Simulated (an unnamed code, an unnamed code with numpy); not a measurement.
# Band extrema and thermoelectric coefficients of BAs, part 2 of 2

Aim: where do the bands of BAs have their extrema, how heavy are electrons and holes, and what Seebeck coefficient follows?

unnamed code; DFT LDA, scalar-relativistic, plane waves, PAW.

So far, gap on the ground-state mesh (eV): step 2 (a first look on a coarse mesh) 1.23; step 3 (k-mesh 10×10×10, smearing width 0.02 eV) 1.13; step 7 (k-mesh 10×10×10, smearing width 0.01 eV, other band count) 1.13.

## 8. Transport from the interpolated bands (continued)

Rigid bands, constant relaxation time; rows that the mesh does not resolve are left out; x, y and z agree. Transport, by row, the first 40 of 47 rows:

```csv
T (K),"doping (cm^-3, + holes)",mu - E_VBM (eV),S x (uV/K),sigma/tau x (1/(Ω m s)),kappa_e/tau x (W/(m K s)),S² sigma/tau x (W/(m K² s)),"R_H, B along z (cm³/C)",Lorenz number (1e-8 V²/K²),conductivity mass (m_e),minority/majority carriers,mean S with tau ~ 1/DOS (uV/K)
300,-1.00e21,1.395,-40.5,7.47e19,5.40e14,1.23e11,-0.00455,2.41,0.377,6.30e-26,-15.4
300,-3.00e20,1.254,-80.8,2.55e19,1.68e14,1.66e11,-0.0175,2.2,0.331,4.80e-23,-48.9
300,-1.00e20,1.183,-142.8,8.92e18,5.49e13,1.82e11,-0.0538,2.05,0.316,2.20e-21,-99.3
300,-3.00e19,1.135,-229.8,2.74e18,1.61e13,1.44e11,-0.182,1.96,0.309,4.80e-20,-178.2
300,-1.00e19,1.101,-318.8,9.19e17,5.28e12,9.34e10,-0.548,1.92,0.307,5.30e-19,-264.2
300,-3.00e18,1.068,-420.5,2.76e17,1.58e12,4.89e10,-1.83,1.9,0.306,6.40e-18,-364.6
300,-1.00e18,1.039,-514.5,9.22e16,5.25e11,2.44e10,-5.49,1.9,0.306,5.90e-17,-458.3
300,-1.00e17,0.9793,-712.7,9.22e15,5.24e10,4.68e9,-54.9,1.9,0.306,5.90e-15,-656.3
300,1.00e17,0.1323,675.3,9.24e15,6.71e10,4.21e9,64.4,2.42,0.305,5.90e-15,598.2
300,1.00e18,0.0722,477.5,9.26e16,6.74e11,2.11e10,6.42,2.43,0.304,5.80e-17,399.8
300,3.00e18,0.0426,384.1,2.80e17,2.04e12,4.12e10,2.13,2.44,0.302,6.10e-18,305.5
300,1.00e19,0.0074,285.2,9.48e17,7.01e12,7.71e10,0.625,2.47,0.297,4.70e-19,203.1
300,1.00e20,-0.0866,140,9.89e18,6.56e13,1.94e11,0.0549,2.21,0.285,1.20e-21,63.6
300,3.00e20,-0.1579,77,2.88e19,1.81e14,1.71e11,0.0168,2.09,0.294,2.60e-23,61.2
300,1.00e21,-0.3325,28.9,8.55e19,6.13e14,7.13e10,0.00471,2.39,0.33,9.20e-27,15.7
600,-1.00e21,1.383,-83,7.38e19,1.03e15,5.08e11,-0.00445,2.33,0.382,1.40e-13,-41.1
600,-3.00e20,1.234,-144.9,2.44e19,3.04e14,5.13e11,-0.0169,2.07,0.346,8.30e-12,-96.4
600,-1.00e20,1.147,-223.8,8.46e18,9.91e13,4.24e11,-0.0522,1.95,0.333,1.30e-10,-169.9
600,-3.00e19,1.073,-321.1,2.58e18,2.94e13,2.66e11,-0.176,1.9,0.328,1.90e-9,-264.2
600,-1.00e19,1.012,-413.8,8.62e17,9.76e12,1.48e11,-0.529,1.89,0.327,1.80e-8,-355.9
600,-3.00e18,0.949,-516.9,2.59e17,2.92e12,6.92e10,-1.77,1.88,0.326,2.00e-7,-458.5
600,-1.00e18,0.8918,-611.3,8.64e16,9.75e11,3.23e10,-5.3,1.88,0.326,1.90e-6,-552.9
600,-1.00e17,0.7726,-809.2,8.64e15,1.03e11,5.66e9,-52.9,1.99,0.326,1.90e-4,-750.4
600,1.00e17,0.3284,791.7,9.55e15,1.17e11,5.99e9,55.4,2.04,0.295,1.90e-4,705.3
600,1.00e18,0.2091,593.9,9.55e16,1.12e12,3.37e10,5.54,1.95,0.295,1.80e-6,507.4
600,3.00e18,0.1518,499.6,2.87e17,3.34e12,7.15e10,1.84,1.94,0.295,2.00e-7,413.5
600,1.00e19,0.0877,397.1,9.56e17,1.11e13,1.51e11,0.55,1.93,0.295,1.80e-8,312.3
600,3.00e19,0.0261,305.8,2.87e18,3.29e13,2.69e11,0.181,1.91,0.294,1.80e-9,225.1
600,1.00e20,-0.051,211,9.54e18,1.06e14,4.25e11,0.0525,1.85,0.295,1.20e-10,146.6
600,3.00e20,-0.1439,129.8,2.79e19,3.17e14,4.70e11,0.0167,1.89,0.303,6.70e-12,97.1
600,1.00e21,-0.3261,59.3,8.44e19,1.14e15,2.97e11,0.00479,2.24,0.334,5.90e-14,35.4
900,-1.00e21,1.364,-120.7,7.29e19,1.47e15,1.06e12,-0.00433,2.24,0.387,2.80e-9,-70
900,-3.00e20,1.2,-195.3,2.34e19,4.37e14,8.94e11,-0.0161,2.07,0.361,7.80e-8,-137.4
900,-1.00e20,1.091,-279.8,8.03e18,1.44e14,6.29e11,-0.0498,1.99,0.351,9.50e-7,-219.1
900,-3.00e19,0.9886,-379.7,2.43e18,4.30e13,3.51e11,-0.168,1.96,0.347,1.20e-5,-317.7
900,-1.00e19,0.9008,-473,8.14e17,1.46e13,1.82e11,-0.505,1.99,0.346,1.10e-4,-410.5
900,-3.00e18,0.8066,-574.1,2.45e17,5.19e12,8.08e10,-1.68,2.35,0.345,0.0012,-510.7
900,-1.00e18,0.7219,-649.3,8.34e16,4.10e12,3.52e10,-4.81,5.47,0.342,0.011,-579.7
900,-1.00e17,0.5821,-291.1,1.98e16,1.15e13,1.68e9,-6.62,64.5,-,0.4,-135.4
900,1.00e17,0.5111,357.5,2.09e16,1.09e13,2.68e9,12,57.8,-,0.4,425.6
```

Mean of the diagonal. Seebeck coefficient against p-type doping:

```csv
p-type doping (cm^-3),300 K (μV/K),600 K (μV/K),900 K (μV/K)
1.0e17,675,792,358
1.0e18,478,594,630
3.0e18,384,500,551
1.0e19,285,397,449
3.0e19,-,306,356
1.0e20,140,211,256
3.0e20,77,130,168
1.0e21,28.9,59.3,88
```

Density of states against energy, zero at the valence-band maximum; read off at these points:

energy (eV), density of states (states/eV/cell) and a bar:
```
    -1.50      0.541 #######################
    -1.46      0.566 ########################
    -1.40      0.485 #####################
    -1.30      0.387 ################
    -1.20      0.399 #################
    -1.10      0.351 ###############
    -1.00      0.329 ##############
    -0.90      0.275 ############
    -0.80      0.263 ###########
    -0.70      0.203 #########
    -0.60      0.178 ########
    -0.50      0.170 #######
    -0.40      0.149 ######
    -0.30      0.105 ####
    -0.20      0.112 #####
    -0.10      0.076 ###
     0.00      0.005 
     0.10      0.000 
     0.20      0.000 
     0.30      0.000 
     0.40      0.000 
     0.50      0.000 
     0.60      0.000 
     0.70      0.000 
     0.80      0.000 
     0.90      0.000 
     1.00      0.000 
     1.10      0.000 
     1.20      0.064 ###
     1.30      0.125 #####
     1.40      0.201 #########
     1.50      0.289 ############
     1.60      0.276 ############
     1.70      0.288 ############
     1.80      0.387 ################
     1.90      0.442 ###################
     2.00      0.464 ####################
     2.10      0.465 ####################
     2.20      0.503 #####################
     2.30      0.577 ########################
     2.36      0.604 ##########################
     2.40      0.604 ##########################
     2.42      0.630 ###########################
     2.50      0.613 ##########################
     2.52      0.702 ##############################
     2.60      0.708 ##############################
```

The hot, lightly doped rows show conduction by both carriers. Its onset is set by the gap, which a semilocal level does not get right.

Settings: bands on 18×18×18 points, 1247 star functions (5 a point), sums on 108×108×108; no shift of the gap.

The thermal density-of-states mass of electrons, 1.2 mₑ, agrees with 1.2 mₑ from the curvature and the valley count.

## 9. Summary of results

| Quantity | Value |
| --- | --- |
| gap | 1.129 eV, indirect |
| valence-band maximum | Γ |
| conduction-band minimum | Γ–X at 0.80 |
| electron masses (mₑ) | 0.214, 0.214, 1.11 |
| electron valleys | 6 |
| hole masses along [100], from the top branch down (mₑ) | 0.233, 0.233, 0.225 |
| hole masses along [111], from the top branch down (mₑ) | 0.562, 0.562, 0.106 |
| Seebeck coefficient at 300 K, n-type 1e19 cm⁻³ (x, y, z) | -319, -319, -319 µV/K |
| Seebeck coefficient at 300 K, p-type 1e19 cm⁻³ (x, y, z) | 285, 285, 285 µV/K |

What this shows: BAs has an indirect gap of 1.13 eV at this level, from Γ to Γ–X at 0.80, with conductivity masses of 0.29 mₑ (from the curvature) for electrons and 0.30 mₑ (thermal average) for holes. The conduction valley is strongly anisotropic: its heaviest mass is 5.2 times its lightest. The valence top is 3-fold degenerate, so holes have several branches whose masses depend on direction. Spin–orbit coupling, left out here, would split a branch off, which lowers the hole density of states and the p-type Seebeck coefficient. At 1e20 cm⁻³ and 300 K the power factor over τ is about equal for electrons and holes. At low doping and high temperature, carriers excited across this gap cut the Seebeck coefficient and raise the Lorenz number. Between 1e17 and 1e18 cm⁻³ the Seebeck coefficient of holes falls by 198 µV/K, the (k/e) ln 10 = 198 µV/K a decade of a non-degenerate gas. At 300 K and 1e18 cm⁻³ the holes give a Lorenz number of 2.43e-8 V²/K², against 1.86e-8 for one parabolic band: non-parabolic or further bands raise it, and so does an edge that the interpolation resolves poorly, so the value is rough. Semilocal functionals usually give gaps that are too small, and light masses that are too light along with them. Spin–orbit coupling is left out, which can shift and split bands of the heavier elements. The cell is held at the given size, where this functional leaves a pressure of -3.9 GPa; gaps, masses and elastic constants belong to that cell.

Comparison with the measured values:

| quantity | measured | LDA |
| --- | --- | --- |
| band gap (least gap) (eV) | 1.82 | 1.13 (-0.69 eV) |

Measured values from arxiv:1911.11281 (2019).

How well it matches: The band gap is off by -0.69 eV: a clear miss. Local and semilocal functionals usually give gaps below the measured ones. An optical gap can lie under the band gap by the exciton's binding. Zero-point and thermal motion shift the measured gap.

Measured cost of this study's runs, whether or not they are used above (unnamed code, LDA, BAs, cutoff 420 eV), all on 8 threads of Intel Xeon at 2.70GHz, shared host:

| run | atoms | k-mesh | q-mesh | dense mesh | runs | wall time |
| --- | --- | --- | --- | --- | --- | --- |
| SCF | 2 | 6×6×6 | – | – | 1 | 0.57 s |
| SCF | 2 | 10×10×10 | – | – | 1 | 0.83 s |
| SCF, dense-mesh levels and bands, from a saved state | 2 | 10×10×10 | – | 18×18×18 | 1 | 1.4 s |
| SCF and states at listed k-points, from a saved state | 2 | 10×10×10 | – | – | 4 | 0.8 to 1 s each |
| DFPT phonons | 2 | 10×10×10 | – | – | 1 | 13 s |
| SCF and states at listed k-points | 2 | 10×10×10 | – | – | 2 | 1.5 to 1.6 s each |
| DFPT phonons | 2 | 10×10×10 | 2×2×2 | – | 1 | 21 s |
| SCF and states at listed k-points | 16 | 3×3×3 | – | – | 37 | 2.8 to 6.8 s each |
| DFPT phonons | 2 | 12×12×12 | 3×3×3 | – | 3 | 41 to 51 s each |
| SCF and states at listed k-points | 54 | 2×2×2 | – | – | 25 | 25 to 65 s each |
| SCF | 2 | 12×12×12 | – | – | 2 | 0.8 to 0.93 s each |
| SCF and states at listed k-points, from a saved state | 2 | 12×12×12 | – | – | 2 | 1.1 to 1.2 s each |

[Launcher and loader lines and one remark on files are left out of these logs.]

[Logs are printed without paths, hosts, clocks, repeated set-up lines and the standing remarks that a program may print on its own settings, such as how far it seeks lower states.]

[Hosts, paths, dates, database ids (printed as entryN), source tags and the programs' standing remarks are cut or masked in the printed files.]
